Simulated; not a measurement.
## Predicting a coupling of GdCuSi from a short series in isotropic strain

One exchange coupling of GdCuSi was computed for several values of isotropic strain. Fit a simple law to all rows but one, and predict the row left out.

Calculated with an electronic-structure code; PBEsol with U = 6 eV on Gd f; plane-wave spin-polarised DFT, collinear, default PAW files, exchange couplings from one run's states.

## Step 1: Set-up

It takes space group P-6m2 (No. 187, hexagonal). Conventional cell: a = 4.085 Å, b = 4.085 Å, c = 4.033 Å, α = 90.00°, β = 90.00°, γ = 120.00°. Nearest to Gd lie 6 Si at 3.10 Å and 6 Cu at 3.10 Å. Si has 3 Cu at 2.36 Å and 6 Gd at 3.10 Å nearest. Cu has 3 Si at 2.36 Å and 6 Gd at 3.10 Å nearest. Farther neighbours are not listed.

Structure file:

```cif
data_structure
_symmetry_space_group_name_H-M 'P-6m2'
_symmetry_Int_Tables_number 187
_cell_length_a 4.0846
_cell_length_b 4.0846
_cell_length_c 4.0333
_cell_angle_alpha 90.000
_cell_angle_beta 90.000
_cell_angle_gamma 120.000
_cell_volume 58.28
loop_
_atom_site_label
_atom_site_type_symbol
_atom_site_symmetry_multiplicity
_atom_site_Wyckoff_symbol
_atom_site_fract_x
_atom_site_fract_y
_atom_site_fract_z
_atom_site_occupancy
Gd1 Gd 1 e 0.66667 0.33333 0.00000 1
Si1 Si 1 d 0.33333 0.66667 0.50000 1
Cu1 Cu 1 b 0.00000 0.00000 0.50000 1
```

## Step 2: The reference run

input.yaml

```yaml
crystal:
  lattice:
    - [4.0846135768, 0.0, 0.0]
    - [-2.0423067884, 3.5373791222, 0.0]
    - [0.0, 0.0, 4.033322]
  atoms:
    - { symbol: Gd, position: [0.66666667, 0.33333333, 0.0], spin: 7.1 }
    - { symbol: Si, position: [0.33333333, 0.66666667, 0.5] }
    - { symbol: Cu, position: [0.0, 0.0, 0.5] }
magnetization:
  spin_polarized: true
kpoints:
  mp_grid: { grid: [12, 12, 10] }
  band_path:
    path:
      - [0.0, 0.0, 0.0]
      - [0.5, 0.0, 0.0]
      - [0.3333333333, 0.3333333333, 0.0]
      - [0.0, 0.0, 0.0]
      - [0.0, 0.0, 0.5]
      - [0.5, 0.0, 0.5]
      - [0.3333333333, 0.3333333333, 0.5]
    npoints: 11
hamiltonian:
  xc: pbesol
  hubbard:
    sites: [{ species: Gd, l: f, u_eff: 6.0 }]
    projectors: ortho-atomic
scf:
  occupations: { method: fermi_dirac, width: 0.1 }
  lower_state_search: "off"
output:
  write_bands: true
  eigenstates:
    nscf_kmesh: { grid: [12, 12, 10] }
    top_band: c63
    exchange_couplings: { magnetic: [{ species: Gd }] }
checkpoint:
  read: ground.run
```

Started as:

```
dft run input.yaml --threads 4 --pin off --max-ram 8192MiB --backend cpu --events-out ev --progress --plain --runs-dir out
```

Numbers of over 12 decimals in the logs are rounded to 6 here.

Output:

```text
[...]
k-point 1 ↑: bands = [... 17 lower, 8.5046, 8.7855, 9.2936, 9.2936, 11.6500, 12.2063, 12.2063, 13.2070, ... 4 higher]
  k-point 2 ↑: bands = [... 17 lower, 8.4736, 8.7400, 9.2612, 9.2612, 10.7140, 12.4735, 12.4735, 13.8615, ... 4 higher]
  k-point 113 ↓: bands = [... 17 lower, 12.7416, 15.6193, 15.7055, 15.7730, 15.7948, 15.8170, 15.8226, 15.8423, ... 4 higher]
Occupation matrices written to <dir>
[key lines of the parts left out:]
SCF converged after 2 iterations
Magnetization: 7.4324 μB (24.2162 up, 16.7838 down)
Free energy (F): -16440.049696 eV
Fermi energy:    12.412478 eV
```

Elapsed: 5.2 min, on 4 threads of Arm Neoverse V2, shared host; peak memory 2.9 GiB; 21 min of CPU time.

The state is ferromagnetic, the couplings are taken by the formula for constrained moments, and E = −Σ J_ij e_i·e_j over ordered pairs of unit vectors. The series follows the Gd–Gd pairs at 4.03 Å that are the strongest in this run. The other runs scale the cell and the atoms with it by 1 + ε, without relaxing, and converge the same order anew.

## Step 3: The series

| strain ε (%) | J (meV) | mean-field temperature (K) | largest moment (μB) | cheapest rotation on the mesh | gap |
| --- | --- | --- | --- | --- | --- |
| -4 | 1.244 | 143 | 7.13 | not negative | none |
| -2 | 1.156 | 125 | 7.14 | not negative | none |
| 0 | 1.087 | 111 | 7.15 | not negative | none |
| +2 | ? | ? | ? | ? | ? |
| +4 | 0.9868 | 91.1 | 7.17 | not negative | none |

The cheapest rotation is the lowest energy of a small turn of the moments; a negative one marks a state that is not the lowest by its couplings. Wanted: J at strain ε = +2 %.

## Step 4: The fit

J is a net of several terms, and no law is assured; as a first guess try a power of the distance, |J| ∝ d^(−n), a straight line of ln|J| against ln(1 + ε): ln|J| = a + b ln(1 + ε), with n = −b.

| x = ln(1 + ε) | y = ln\|J\| | x − x̄ | y − ȳ | fit |
| --- | --- | --- | --- | --- |
| -0.04082 | 0.2183 | -0.0354 | 0.110 | 0.2096 |
| -0.02020 | 0.1450 | -0.0148 | 0.0366 | 0.1506 |
| 0 | 0.08342 | 0.00545 | -0.0249 | 0.09276 |
| 0.03922 | -0.01329 | 0.0447 | -0.122 | -0.01949 |

With x̄ = -0.005451 and ȳ = 0.1084, least squares gives b = Σ(x − x̄)(y − ȳ)/Σ(x − x̄)² = -2.862 and a = ȳ − b x̄ = 0.09276. At x = 0.01980 the line gives y = 0.03608, so J = 1.04 meV.

## Step 5: Outcome

```json
{
  "J predicted by the fit": "1.04 meV",
  "J of the withheld run": "1.03 meV",
  "mean-field temperature of the withheld run": "99.6 K",
  "largest moment of the withheld run": "7.16 μB",
  "its cheapest rotation and gap": "not negative, none"
}
```

What this shows: The fit predicts 1.04 meV, and the withheld run gave 1.03 meV: a miss of under 1 %. The line holds the rows used within 1 % of J. The mean exponent is n = 2.9; between neighbouring rows it runs from 2.5 to 3.6.

**Limits.** Computed site moments are counted inside spheres whose size follows the cell. Atoms were strained with the cell and not relaxed. Couplings of f moments are uncertain: rigid ones can be several times the constrained ones, and both can miss. Temperatures are mean-field values for classical spins, which lie above the model's own transition. Against total energies, these couplings put the other orders at 15 meV («antiferro q=(0,1/2,0) +−», self-consistent 17), 16 meV («antiferro q=(0,1/2,1/2) +−», self-consistent 18) and 19 meV («antiferro q=(0,0,1/2) +−», self-consistent 21) a magnetic atom above «ferro +» (free energies at a smearing of 0.1 eV; pairs out to 11.5 Å, the last 1 Å of which moves the sums by up to 1.1 meV; q in fractions of the reciprocal vectors of the smallest cell). The cell is a computed entry of a database, at its computed volume; whether it is the phase that this substance takes at low temperature was not checked, so the results belong to this structure alone. The program's own search for lower states was off in the run that this rests on. The 4f shell is half filled, so it carries no orbital moment to first order.

[Logs and program files are shortened in this print: banners, set-up blocks, solver, clock and traceback lines can be left out without a mark of their own.]

[Logs are printed without paths, hosts, clocks, repeated set-up lines and the standing remarks that a program may print on its own settings, such as how far it seeks lower states.]

[Hosts, paths, dates, database ids (printed as entryN), source tags and the programs' standing remarks are cut or masked in the printed files.]

[Where a cell is said to come from a database of computed structures, the database is the Materials Project.]
